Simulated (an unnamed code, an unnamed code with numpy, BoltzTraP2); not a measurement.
# GaP: deformation potentials from strained cells, part 2 of 2

Wanted: volume and shear deformation potentials of GaP, with elastic constants from the same runs. The cell was relaxed beforehand at this level; its volume lies 6.6 % under that of the starting entry.

unnamed code; DFT LDA, scalar-relativistic, plane waves, PAW.

So far. Step 5 (Strained cell: uniform, -0.5 %): The pressure is 1.32 GPa.

## 9. Strained cell: along z, -0.5 %

The same strain reversed: the difference of the two runs gives the linear term.

The cell differs from the one that the last finished run ended in (a 6.698 → 6.638 Å, b 6.698 → 6.638 Å, c 6.698 → 6.638 Å, α 32.9 → 33.2°, β 32.9 → 33.2°, γ 32.9 → 33.2°).

input.yaml reads:

```yaml
crystal:
  lattice:
    - [1.8976971124, 1.0956357755, 6.2662279595]
    - [-1.8976971124, 1.0956357755, 6.2662279595]
    - [0.0, -2.1912720406, 6.2662278747]
  atoms:
    - { symbol: Ga, position: [0.4359566878, 0.4359566878, 0.4359566878] }
    - { symbol: Ga, position: [0.5640433122, 0.5640433122, 0.5640433122] }
    - { symbol: P, position: [0.0580516794, 0.0580516794, 0.0580516794] }
    - { symbol: P, position: [0.9419483206, 0.9419483206, 0.9419483206] }
kpoints:
  mp_grid: { grid: [6, 6, 6] }
hamiltonian:
  xc: lda
scf:
  occupations: { method: gaussian, width: 0.01 }
  n_extra_bands: 8
output:
  forces: true
  stress: true
  eigenvalues: true
  eigenstates:
    kpoints:
      - [0.0, 0.5, 0.5]
      - [0.5, 0.0, 0.5]
      - [0.5, 0.5, 0.0]
      - [-0.081821527, -0.081821527, -0.081821527]
      - [0.0, 0.0, 0.0]
  write_potential: true
  volumetric_format: npy
relax:
  adjacent_minimum: "off"
  f_tol: 0.002
  max_steps: 30
```

Started as:

```bash
dft run input.yaml --threads 2 --pin off --max-ram 5120MiB --backend cpu --events-out ev --progress --plain --runs-dir out
```

Numbers of over 12 decimals in the logs are rounded to 6 here.

Output:

```text
[...]
Crystal: 4 atoms, lattice volume = 78.172 Å³
Basis set: ecut = 420 eV, 1527 PW (Γ), FFT grids on a1−a2, a2, −a2+a3
Bands: 26, of which v1, the nominal top of the filled ones, is band 18 counted from 1 (17 counted from 0)
Symmetry: 12 space group operations
[...]
k-points: 32 of 216
[...]
--- Relaxed structure (4 steps of the walk, 4 accepted, 0 SCFs on fresh bases) ---
  F+E_penalty+E_count = -8867.01573845 eV   max|allowed force component| = 1.437e-3 eV/Å
  atoms:
    - { symbol: Ga, position: [0.435885, 0.435885, 0.435885] }
    - { symbol: Ga, position: [0.564115, 0.564115, 0.564115] }
    - { symbol: P, position: [0.058219, 0.058219, 0.058219] }
    - { symbol: P, position: [0.941781, 0.941781, 0.941781] }
[key lines of the parts left out:]
SCF converged after 2 iterations
Free energy (F): -8867.015738 eV
Fermi energy:    7.943384 eV
P = ⅓ Tr σ = 0.4644 GPa (4.644 kbar)
```

Wall time 3.5 s (2 threads of Intel Xeon 6975P-C (Granite Rapids), shared host); peak memory 0.41 GiB; 6.6 s of CPU time.

From the run's Fermi level; bands 1 to 18 are filled. Levels at the listed points:

```csv
k1,k2,k3,band 16 (eV),band 17 (eV),band 18 (eV),band 19 (eV),band 20 (eV),band 21 (eV)
0,0.5,0.5,-3.653,-1.662,-0.9266,0.3427,0.9071,1.26
0.5,0,0.5,-3.653,-1.662,-0.9266,0.3427,0.9071,1.26
0.5,0.5,0,-3.653,-1.662,-0.9266,0.3427,0.9071,1.26
-0.0818,-0.0818,-0.0818,-0.869,-0.3626,-0.3626,0.7767,1.924,2.379
0,0,0,-0.5341,-0.3426,-0.3426,0.778,1.597,2.37
```

## 10. Deformation potentials

Levels of different cells share no zero. Differences between bands need none; single edges are taken against a deep semicore band.

This step: DFT LDA, scalar-relativistic, plane waves, PAW (unnamed code with numpy post-processing).

Numbers from this step:

| Item | Value |
| --- | --- |
| modulus for uniform scaling (Voigt) | 83.9 GPa |
| conduction volume potential | -1.675 eV, from the deepest semicore band |
| valence volume potential | -2.335 eV, from the deepest semicore band |
| longitudinal constants | 163.2, 163.2, 198.3 GPa, along x, y and z of the run's Cartesian frame, ions relaxed |
| effective acoustic potentials | 4.41, 3.87 eV, electrons and holes, as the scattering model takes them: the volume part, with a shear part where a uniaxial potential or b and d were obtained; below cubic symmetry the r.m.s. over the strain directions that were run, each counted once |
| bulk modulus | 83.8 GPa |
| volume deformation potential of the gap | 0.659 eV, dE_gap/dlnV |
| pressure coefficient of the gap | -11.6 meV/GPa |

Central differences at +-0.005; hydro per unit volume strain; mean over a degenerate set; potential at the nuclei: smooth potential under a Gaussian of 0.2 Å, mean over atoms; neither reference gives absolute potentials. Deformation, by row:

```csv
strain,band,point,kx (Å⁻¹),ky (Å⁻¹),kz (Å⁻¹),"dE/d(strain), from the electrostatic potential at the nuclei (eV)",the same from the deepest semicore band (eV),lowest branch less the mean (eV),highest branch less the mean (eV)
hydro,conduction,F,0.828,0.478,-0.333,-,-1.675,-,-
hydro,conduction,Γ-T 0.16,0,0,-0.082,-,-4.856,-,-
hydro,valence,Γ,0,0,0,-,-2.335,0,0
xx,conduction,F,0.828,0.478,-0.333,-,0.077,-,-
xx,conduction,F,0,-0.956,-0.333,-,1.598,-,-
xx,conduction,Γ-T 0.16,0,0,-0.082,-,-9.722,-,-
xx,valence,Γ,0,0,0,-,-3.764,-3.931,3.931
zz,conduction,F,0.828,0.478,-0.333,-,-6.162,-,-
zz,conduction,Γ-T 0.16,0,0,-0.082,-,4.884,-,-
zz,valence,Γ,0,0,0,-,0.572,0,0
```

One per cent more volume, by uniform scaling, moves the gap of 0.65 eV by +7 meV.

## 11. Outcome

```
modulus for uniform scaling (Voigt)     : 83.9 GPa
conduction volume potential             : -1.675 eV, from the deepest semicore band
valence volume potential                : -2.335 eV, from the deepest semicore band
longitudinal constants                  : 163.2, 163.2, 198.3 GPa, along x, y and z of the run's Cartesian frame, ions relaxed
effective acoustic potentials           : 4.41, 3.87 eV, electrons and holes, as the scattering model takes them: the volume part, with a shear part where a uniaxial potential or b and d were obtained; below cubic symmetry the r.m.s. over the strain directions that were run, each counted once
bulk modulus                            : 83.8 GPa
volume deformation potential of the gap : 0.659 eV, dE_gap/dlnV
pressure coefficient of the gap         : -11.6 meV/GPa
```

In words: The gap changes by 0.66 eV per unit of uniform volume strain, and by -12 meV per GPa of hydrostatic pressure. Uniform shrinking of the cell narrows the gap. Pressure strains the axes unevenly, so the pressure coefficient follows from the strain along each axis and is not the volume potential over the bulk modulus. Differences between bands need no reference. Shifts of a single edge depend on the reference, and the one used here is not absolute. Spin–orbit coupling is left out, which can shift and split bands of the heavier elements. Below cubic symmetry pressure strains the axes unequally, so the pressure coefficient is built from the potentials along the axes and differs from −a/B.

[Launcher and loader lines and one remark on files are left out of these logs.]

[Logs are printed without paths, hosts, clocks, repeated set-up lines and the standing remarks that a program may print on its own settings, such as how far it seeks lower states.]

[Hosts, paths, dates, database ids (printed as entryN), source tags and the programs' standing remarks are cut or masked in the printed files.]
